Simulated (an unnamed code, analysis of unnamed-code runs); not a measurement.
# H_i (6-fold void) in AlH3 (R-3c), charge 0, part 2 of 2

How does the lattice of AlH3 (R-3c) respond to H_i (6-fold void) at charge 0, and which states lie at the filling edge? The model is a cell of 64 host atoms with 1 H put in.

unnamed code; plane-wave PAW DFT, r2SCAN; relaxation and single points of a defect supercell.

So far: The structure; Geometry, r2SCAN.

## 2. Geometry, r2SCAN (continued)

Level of this step: plane-wave PAW DFT, r2SCAN; relaxation of all atoms of a defect supercell; PAW set soft_1 (unnamed code).

The steps of the relaxation (22 of 24):

| step | energy less that of the first step (eV) | largest force component (eV/Å) |
| --- | --- | --- |
| 1 | 0.0000 | 1.0608 |
| 2 | -0.6279 | 0.3448 |
| 3 | -0.7666 | 0.2065 |
| 4 | -0.8141 | 0.0972 |
| 5 | -0.8259 | 0.0413 |
| 6 | -0.8280 | 0.0368 |
| 8 | -0.8936 | 0.5740 |
| 9 | -1.0202 | 0.6915 |
| 10 | -0.9231 | 3.4909 |
| 11 | -1.1454 | 0.5544 |
| 12 | -1.3327 | 0.9759 |
| 13 | -1.4179 | 2.0406 |
| 14 | -1.4124 | 1.7351 |
| 15 | -1.5269 | 0.1926 |
| 16 | -1.5577 | 0.1998 |
| 17 | -1.5860 | 0.9611 |
| 19 | -1.6866 | 0.3466 |
| 20 | -1.7283 | 0.2188 |
| 21 | -1.7276 | 0.0891 |
| 22 | -1.7311 | 0.0155 |
| 23 | -1.7315 | 0.0108 |
| 24 | -1.7316 | 0.0020 |

Relaxation steps 10, 14, 21 were tried and not accepted.

The atoms that moved most (Å, from the sites as typed, ahead of the random displacement, the mean shift of all atoms taken out):

| atom | dx | dy | dz | length |
| --- | --- | --- | --- | --- |
| H65 | -1.255 | -0.201 | 1.126 | 1.698 |
| H37 | 0.395 | 0.201 | -0.340 | 0.559 |
| Al33 | -0.075 | -0.241 | -0.193 | 0.318 |
| Al18 | -0.075 | 0.241 | 0.168 | 0.303 |
| H40 | -0.180 | -0.134 | -0.116 | 0.253 |
| H32 | -0.180 | 0.134 | 0.091 | 0.242 |
| H29 | 0.150 | 0.000 | -0.012 | 0.151 |
| H7 | 0.007 | -0.081 | -0.060 | 0.101 |

The largest force component ends at 0.0020 eV/Å, within the tolerance of 0.01 eV/Å. The energy fell by 1.73 eV, counted from the randomly displaced start.

Neighbours of H65 at the end:

| atom | distance (Å) |
| --- | --- |
| H37 | 0.769 |
| H8 | 1.994 |
| Al18 | 2.174 |
| H3 | 2.202 |
| Al33 | 2.242 |
| H39 | 2.246 |
| H52 | 2.386 |
| H22 | 2.431 |

Among the atoms that came to bonding distance: H65–H37 0.77 Å (from 1.84).

## 3. Single point

The relaxed structure is kept and the sampling changed to a 2×2×2 shifted mesh. This run also reports how far each state near the gap is spread, and the spin density at the nuclei.

The sampling is now a 2×2×2 shifted mesh.

The input, q0_M1.point/input.yaml:

```yaml
crystal:
  checkpoint: "../q0_M1.relax_smeared.run"
  host: checkpoint
basis:
  ecutwfc: 500
  xc_grid: 2
hamiltonian:
  xc: r2scan
  pseudopotentials: { kind: paw, paw: { folder: soft_1 } }
kpoints:
  mp_grid: { grid: [2, 2, 2], shift: [0.5, 0.5, 0.5] }
magnetization:
  spin_polarized: true
  initial_magnetization: 1
  spin_locking: { lock_magnetization: hard }
scf:
  occupations: { method: fermi_dirac, width: 0.01 }
  max_iter: 100
output:
  forces: true
  eigenvalues: true
  charged_corrections:
    epsilon: [5.03, 5.03, 5.22]
    static_epsilon: [11.55, 11.55, 14.49]
    defect_position: [0.090567, 0.090567, 0.090567]
  eigenstates: { localisation: true }
  populations: true
  efg: {}
  band_densities: [{ bands: [v1, v1] }, { bands: [c1, c1] }]
  write_density: true
  write_potential: true
  volumetric_format: npy
checkpoint:
  read: "../q0_M1.relax_smeared.run"
  write: "../q0_M1.point.run"
  compress: false
  write_wavefunctions: false
  write_every: 100000
```

Started as:

```bash
$ dft run input.yaml --threads 4 --pin off --max-ram 7536MiB --backend cpu --events-out ev --progress --plain --runs-dir out
```

Numbers of over 12 decimals in the logs are rounded to 6 here.

Output:

```text
[...]
crystal.checkpoint: the structure is that of <dir>, a `relax` run, at its step 24: its result, under r2scan at a charge of 0 e; 65 atoms read, 0 with a starting moment; crystal.structure_sha256 for this input is
[...]
Crystal: 65 atoms, lattice volume = 533.133 Å³
Basis set: ecut = 500 eV, 13517 PW (Γ), exchange–correlation on 144×144×144 points (8 copies of the dense FFT grid, shifted against one another)
Bands: 114, of which v1, the nominal top of the filled ones, is band 49 counted from 1 (48 counted from 0)
Symmetry: 1 space group operations
[...]
k-points: 4 of 8 (time reversal used)
[...]
Stability of the state it starts from, as read at its close in the collinear treatment: not read, because the mixer in use, unlike msr1, does not test its closes by its own steps (another_mixer); its run was given moments
Starting moments: Σ|m| = 1 μB on 65 of 65 sites; this step starts from the density that it was given
[...]
SCF iter   9: F=-9429.820652 eV  HF=-9429.820652 eV  |F-HF|=8.70e-9  |Δ(HF+E_count)|=   2.13e-8  Δρ=9.30e-7 (↑9.06e-7 ↓9.30e-7)  dr2=9.70e-9  dr2_τ=1.99e-10  dr2_m=3.84e-11  M=1.000 μB ∫|m|=1.075 μB  ethr=2.24e-11  ⟨swp⟩=6.9  Hψ=2947  notcnv=0
SCF 1 converged in 9 iterations: F = -9429.820652 eV  dr2 = 9.70e-9
[...]
this state was not tested for a lower state beside it, because the mixer in use, unlike msr1, does not test its closes by its own steps (another_mixer; see scf.mixing.algorithm and scf.lower_state_search)
SCF converged after 9 iterations
Magnetization: 1.0000 μB (49.0000 up, 48.0000 down)
Absolute magnetization: 1.0748 μB (∫|ρ↑−ρ↓|, with the PAW one-centre terms)
[...]
Per-site moments (μB) at R_I (Å): [(0.012756, 0.704114), (0.012758, 0.704116), (0.00217242, 0.702459), [... 62 left out ...]
Free energy (F): -9429.820652 eV
[...]
Internal energy: -9429.820652 eV  (E = F + TS)
E sigma→0 (E₀):  -9429.820652 eV
Entropy (-TS):   -0.000000 eV (-0.000 meV/atom)
Fermi energy:    4.780595 (↑ 5.072534, ↓ 2.797024) eV
[...]
--- Forces (eV/Å), atoms counted from 1 ---
  atom   1  Al    -0.01154878     0.01077288    -0.00580963
  atom   2  Al    -0.01144781    -0.01150573     0.00596200
  [... 6 atoms left out ...]
  atom   9  Al    -0.01708611    -0.01182915     0.00773498
  [... 5 atoms left out ...]
  atom  15  H      0.03067794     0.05224277     0.00306849
  atom  16  H      0.06758626     0.00699351    -0.01142336
  atom  17  Al    -0.00447126     0.00821386    -0.00287868
  [... 1 atom left out ...]
  atom  19  H     -0.01731661    -0.06074217     0.00909488
  [... 2 atoms left out ...]
  atom  22  H      0.03064005    -0.05187318    -0.00326472
  [... 13 atoms left out ...]
  atom  36  H     -0.01269448     0.05108350    -0.00424564
  atom  37  H     -0.04306477    -0.05726511     0.07256927
  [... 27 atoms left out ...]
  atom  65  H     -0.04261497     0.05725666    -0.07261524
  max |Σ_I F_I| component: 1.13e-4 eV/Å
--- PAW observables at the nuclei: V_zz in 10²¹ V/m², potentials from the cell's mean, atoms counted from 1 ---
  [... 2 lines on atoms farther from the defect left out ...]
  atom   2  Al V_zz =    +0.649562   η = 0.8249   by run symmetry: allowed
            electrostatic potential = -1223.258924 V   contact ρ = 10109.088245 e/Å³   contact ρ_s (e/Å³): all electrons +1.892392, valence +1.868994
  [... 12 lines on atoms farther from the defect left out ...]
  atom   9  Al V_zz =    -0.682871   η = 0.7009   by run symmetry: allowed
[...]
atom  15  H  V_zz =    +1.242866   η = 0.1871   by run symmetry: allowed
[...]
atom  16  H  V_zz =    +1.118510   η = 0.1771   by run symmetry: allowed
[...]
atom  17  Al V_zz =    +0.198441   η = 0.9038   by run symmetry: allowed
[...]
atom  19  H  V_zz =    +1.264788   η = 0.1477   by run symmetry: allowed
[...]
atom  22  H  V_zz =    +1.243136   η = 0.1869   by run symmetry: allowed
[...]
atom  36  H  V_zz =    +1.239536   η = 0.0981   by run symmetry: allowed
[...]
atom  37  H  V_zz =    +2.537393   η = 0.1027   by run symmetry: allowed
[...]
atom  65  H  V_zz =    +2.537128   η = 0.1028   by run symmetry: allowed
[...]
--- Band table (eV; the first three rows and the last of 8) ---
[...]
[... further k-points left out ...]
--- Löwdin populations: 65 sites ---
  site symbol       q [e]    m [muB]
     0     Al      2.2456     0.0705
     1     Al      2.2455     0.0706
  [... 6 atoms left out ...]
     8     Al      2.2456     0.0643
  [... 5 atoms left out ...]
    14      H      1.2505    -0.0015
    15      H      1.2482    -0.0021
    16     Al      2.2348     0.0645
  [... 1 atom left out ...]
    18      H      1.2458    -0.0018
  [... 2 atoms left out ...]
    21      H      1.2506    -0.0015
  [... 13 atoms left out ...]
    35      H      1.2460    -0.0028
    36      H      0.9312     0.0040
  [... 27 atoms left out ...]
    64      H      0.9312     0.0040
  spilling = 0.009235 (of n_electrons = 97.000000)
--- Band densities, each state counted as filled ---
  window                                       electrons  max residual (eV)  cut levels
  bands: [v1, v1]                    1.000000 + 1.000000             5.8e-5           0
  bands: [c1, c1]                    1.000000 + 1.000000             8.3e-5           0
```

The job ended after 79 s (4 threads of Arm Neoverse V1, shared host; peak memory 2.2 GiB).

Under r2SCAN at a 2×2×2 shifted mesh the largest force component on this structure is 0.07 eV/Å.

From eigenstates.tsv, first k-point; energies on the run's zero. The participation number counts the atoms that a state is spread over, of 65; bands count from 0.

| spin | band | energy (eV) | occupation | participation | largest share on | share |
| --- | --- | --- | --- | --- | --- | --- |
| down | 42 | 0.292 | 1.00 | 39.9 | H8 | 0.06 |
| down | 43 | 0.334 | 1.00 | 46.0 | H31 | 0.04 |
| down | 44 | 0.711 | 1.00 | 31.8 | H36 | 0.05 |
| down | 45 | 0.825 | 1.00 | 32.1 | H56 | 0.05 |
| down | 46 | 0.837 | 1.00 | 24.1 | H24 | 0.08 |
| down | 47 | 0.895 | 1.00 | 38.0 | H4 | 0.04 |
| down | 48 | 4.619 | 0.00 | 49.9 | Al18 | 0.03 |
| down | 49 | 5.303 | 0.00 | 60.8 | Al57 | 0.03 |
| down | 50 | 5.509 | 0.00 | 59.5 | Al9 | 0.03 |
| down | 51 | 5.535 | 0.00 | 60.1 | Al18 | 0.03 |
| down | 52 | 6.017 | 0.00 | 58.5 | Al49 | 0.03 |
| up | 43 | 0.304 | 1.00 | 46.3 | H31 | 0.04 |
| up | 44 | 0.690 | 1.00 | 32.1 | H38 | 0.05 |
| up | 45 | 0.803 | 1.00 | 32.1 | H56 | 0.05 |
| up | 46 | 0.815 | 1.00 | 24.2 | H24 | 0.08 |
| up | 47 | 0.874 | 1.00 | 38.1 | H4 | 0.04 |
| up | 48 | 4.439 | 1.00 | 49.7 | Al18 | 0.03 |
| up | 49 | 5.196 | 0.00 | 60.6 | Al57 | 0.03 |
| up | 50 | 5.404 | 0.00 | 60.3 | Al9 | 0.03 |
| up | 51 | 5.442 | 0.00 | 60.4 | Al18 | 0.03 |
| up | 52 | 5.922 | 0.00 | 58.1 | Al49 | 0.03 |
| up | 53 | 6.142 | 0.00 | 57.7 | Al1 | 0.03 |

Valence electrons by atom (Löwdin), nearest atoms first, with the excess over far atoms of the same element, which can also hold differences between inequivalent host sites (the log counts sites from 0):

| atom | distance from the centre (Å) | electrons | excess |
| --- | --- | --- | --- |
| H37 | 1.36 | 0.931 | -0.311 |
| H65 | 1.70 | 0.931 | -0.311 |
| H16 | 1.77 | 1.248 | 0.006 |
| H22 | 1.81 | 1.251 | 0.008 |
| H19 | 1.82 | 1.246 | 0.003 |
| H15 | 1.83 | 1.251 | 0.008 |
| H36 | 1.88 | 1.246 | 0.003 |
| Al2 | 2.16 | 2.245 | 0.010 |

The atoms' spheres hold 0.27 of the 1 μB, none over 0.02 μB.

Isotropic hyperfine couplings from the contact spin densities (Fermi contact term with core polarisation, no dipolar part), the largest:

| atom | isotope | distance from the centre (Å) | contact spin density (e/Å³) | A (MHz) |
| --- | --- | --- | --- | --- |
| Al33 | 27Al | 2.77 | 1.95 | 336.1 |
| Al18 | 27Al | 3.38 | 1.95 | 336.1 |
| Al2 | 27Al | 2.16 | 1.89 | 326.9 |
| Al1 | 27Al | 3.75 | 1.89 | 326.8 |
| Al41 | 27Al | 4.83 | 1.80 | 310.2 |
| Al26 | 27Al | 4.92 | 1.80 | 310.1 |
| Al50 | 27Al | 4.92 | 1.76 | 303.8 |
| Al49 | 27Al | 4.83 | 1.76 | 303.8 |
| Al34 | 27Al | 3.13 | 1.71 | 294.8 |
| Al17 | 27Al | 2.58 | 1.71 | 294.8 |

Spin density in the ac plane at fractional y = 0.091, through the centre, with atoms of H within 0.45 Å of it.

Ten even steps from '0' (-0.28 × 1e-2 e/Å³) to '9' (1.08 × 1e-2 e/Å³), each cell a mean:
```
86312221247877531222114788
98521232114778742233311468
78531234312467752124542135
45532234432235653124564212
23332224543223333223566422
22222223444322222222356532
22222212233322222221223432
22222221112222222222111122
22222222221122222222222111
22222223343222222222345432
22222223455432222222357764
42222212467653222221248986
64212221246665322232126998
86312332124666422234202699
87422344312356532245531258
66421245432234432235663224
34322235553222332223575322
22222223454322222222355432
22222222233322222221112332
22222221101222222222100022
22222222221112222222222111
22222222344322222222345542
32222222466643222222357885
63222222368765322222247998
```
Columns run along a (9.4 Å), rows up along c (9.4 Å). Atoms in or near the plane, at fractional coordinates: H at (0.37, 0.19), H at (0.30, 0.45), H at (0.37, 0.70), H at (0.31, 0.94), H at (0.87, 0.19), H at (0.81, 0.44), H at (0.88, 0.69), H at (0.81, 0.94).

Valence density in the ac plane at fractional y = 0.091, through the centre, with atoms of H within 0.45 Å of it. It is the smooth field of the valence electrons, not physical close to the nuclei.

Values in units of 1e-1 e/Å³, 13 rows by 16 columns, each cell a mean:
```
2.5 2.8 1.3 1.1 4.4 8.7 4.1 1.7 2.5 2.8 1.3 1.1 4.5 9.2 4.2 1.7
1.7 2.5 2.0 1.2 1.6 3.5 3.2 1.7 1.8 2.8 2.3 1.2 1.6 3.7 3.3 1.7
0.8 1.0 1.0 1.0 1.8 2.1 1.3 0.8 0.8 1.0 1.1 1.1 1.6 2.0 1.3 0.8
0.5 0.5 0.5 0.6 2.4 6.6 4.0 0.9 0.4 0.5 0.4 0.5 2.1 6.3 4.4 1.0
0.5 0.3 0.3 0.4 1.1 4.6 6.3 2.1 0.5 0.3 0.3 0.3 1.0 4.7 7.7 2.4
0.9 0.4 0.3 0.8 1.5 1.7 2.4 2.0 0.9 0.4 0.3 0.7 1.2 1.6 2.6 2.3
1.9 1.4 0.7 1.4 5.6 6.6 2.6 1.8 2.3 1.5 0.7 1.3 4.5 5.7 2.5 1.5
2.4 3.2 1.8 1.1 3.4 7.5 4.0 1.9 2.6 3.0 1.7 1.2 3.3 7.4 4.1 1.9
1.3 1.8 1.7 1.2 1.4 1.9 1.7 1.1 1.2 1.6 1.4 1.2 1.6 2.1 1.8 1.2
0.6 0.8 0.7 0.8 2.3 3.8 1.9 0.7 0.6 0.7 0.6 1.0 2.9 4.3 1.8 0.6
0.4 0.4 0.4 0.4 1.7 7.7 7.4 1.6 0.4 0.3 0.3 0.5 2.1 8.3 6.6 1.3
0.6 0.3 0.3 0.4 0.8 2.4 4.6 2.5 0.7 0.2 0.2 0.4 0.8 2.4 4.1 2.1
1.5 0.8 0.4 0.9 2.6 2.8 2.0 1.7 1.4 0.7 0.4 0.9 2.6 2.8 1.9 1.7
```
Columns run along a (9.4 Å), rows up along c (9.4 Å). Atoms in or near the plane, at fractional coordinates: H at (0.37, 0.19), H at (0.30, 0.45), H at (0.37, 0.70), H at (0.31, 0.94), H at (0.87, 0.19), H at (0.81, 0.44), H at (0.88, 0.69), H at (0.81, 0.94).

Electrostatic potential energy in the ac plane at fractional y = 0.091, through the centre, with atoms of H within 0.45 Å of it. With pseudopotentials it is smooth inside the atoms' cores, unlike the true potential.

Ten even steps from '_' (-14 eV) to '@' (7 eV), each cell a mean:
```
__==##@@@@@@%%==__----______==##@@@@@@%%--__----____
__::**%%@@%%%%##::::++::____::**%%@@@@%%##....++::__
::--**##%%%%%%########**==::--**##%%%%%%########**==
****##%%%%%%##**##%%%%%%####**##%%%%%%######%%%%%%##
%%%%%%@@@@%%##****##%%%%@@%%%%%%@@@@%%##****##%%@@@@
@@@@@@@@@@@@%%##****##%%@@@@@@@@@@@@@@%%##****%%%%@@
@@@@@@@@@@@@@@%%==::**%%@@@@@@@@@@@@@@@@%%++::**%%@@
@@@@@@@@@@@@@@@@**__::%%@@@@@@@@@@@@@@@@@@**__..##@@
@@@@@@@@@@@@@@@@%%**++##@@@@@@@@@@@@@@@@@@%%++--##@@
@@@@@@@@@@@@@@@@%%##**##%%@@@@@@@@@@@@@@@@%%##****%%
##%%@@@@@@@@@@%%##**==--++##%%@@@@@@@@@@@@%%**==--==
--##%%@@@@@@%%++++++::__..==##%%@@@@@@%%##****::____
__==##%%@@@@%%::__----____..++##%%%%%%%%--__==--____
__::**%%%%%%%%**..::**::____--**%%%%####**..::++--__
::==**##%%%%%%########**==--++**####****##****##**==
****##%%%%%%######%%%%%%########%%##**++++##%%%%%%##
%%%%%%@@@@%%##****##%%%%@@%%%%%%%%%%##**++**##%%@@@@
@@@@@@@@@@@@%%##****%%%%@@@@@@@@@@@@%%##**++##%%@@@@
@@@@@@@@@@@@@@%%==::**%%@@@@@@@@@@@@@@%%##--::##@@@@
@@@@@@@@@@@@@@@@++__..%%@@@@@@@@@@@@@@@@%%==__::%%@@
@@@@@@@@@@@@@@@@%%++--##@@@@@@@@@@@@@@@@@@%%++==##@@
%%@@@@@@@@@@@@@@%%##**##%%@@@@@@@@@@@@@@@@%%##**##%%
##%%@@@@@@@@@@%%%%**==--++##%%@@@@@@@@@@@@%%**==--++
--##%%@@@@@@%%##****::____--##%%@@@@@@%%##**++::____
```
Columns run along a (9.4 Å; values clipped at the 3rd and 97th percentile), rows up along c (9.4 Å). Atoms in or near the plane, at fractional coordinates: H at (0.37, 0.19), H at (0.30, 0.45), H at (0.37, 0.70), H at (0.31, 0.94), H at (0.87, 0.19), H at (0.81, 0.44), H at (0.88, 0.69), H at (0.81, 0.94).

From the caveats of place-levels on the r2SCAN run of this state at a 2×2×2 shifted mesh, each cut to its opening words:

- charge 0 (1 μB): a band-filling correction moves a carrier to the host's band edge, which changes its energy by -0.652 eV
- charge 0 (1 μB): its sublattices stand up to 0.0119 Å off the host's, which by the two runs' forces adds about -0.01 eV to its energy against the host's, and moves the band [...]
- charge 0 (1 μB): its moments are held at its close (magnetization.spin_locking), by a field of 0.161 eV a Bohr magneton, and its energy and levels are of the state that this [...]
- charge 0 (1 μB): flagged: stability check not made

## 4. What came out

```yaml
charge: 0
total_moment: 1.00 μB, locked in the input
energy_gained_in_the_first_finished_relaxation_of_this_state_as_set_up: 1.73 eV, from the start as set up
largest_displacement_from_the_places_given_at_the_start: 1.70 Å
neighbours_of_h65: H 0.77, H 1.99, Al 2.17, H 2.20, Al 2.24, H 2.25 Å
states_at_the_filling_edge: highest filled above lowest empty
```

What this shows: At charge 0 the cell relaxes by 1.73 eV from its start (a figure that depends in part on that start) in its first finished relaxation; after the last one (r2SCAN) atoms stand up to 1.70 Å from the places given at the start. place-levels (r2SCAN) holds charge 0 at 1 μB, and puts (+1/0) at 3.08 eV (with band filling) above the valence top, with a gap of 3.05 eV. The energy fell by 1.732 eV from the randomly displaced start; against the sites as typed, H65 ends farthest off, by 1.70 Å, once the mean shift is taken out. H65 ends 1.70 Å from where it was put, so the defect's name tells the start alone. Under r2SCAN at a 2×2×2 shifted mesh, the highest filled level lies above the lowest empty one, over k-points or spin channels, under a smearing of 0.01 eV. Under r2SCAN at a 2×2×2 shifted mesh, the place-levels run that reads this state adds a band-filling term of -0.65 eV, which it does where it finds carriers beyond a band edge of the host. Under r2SCAN the spin or a carrier reads as spread out; as far as it is, those hyperfine couplings shrink as the cell grows and aren't those of a centre alone. Limits: the images are only 8.9 Å apart; r2SCAN makes the gap too small and tends to spread out bound carriers.

[Logs are printed without paths, hosts, clocks, repeated set-up lines and the standing remarks that a program may print on its own settings, such as how far it seeks lower states.]

[Hosts, paths, dates, database ids (printed as entryN), source tags and the programs' standing remarks are cut or masked in the printed files.]

[A defect's name tells the site on which it was built; relaxed atoms can leave that site.]

[For some hosts the program warned that the k-mesh of the response run may be too coarse for force constants and the static dielectric constant; such warnings are not shown here.]
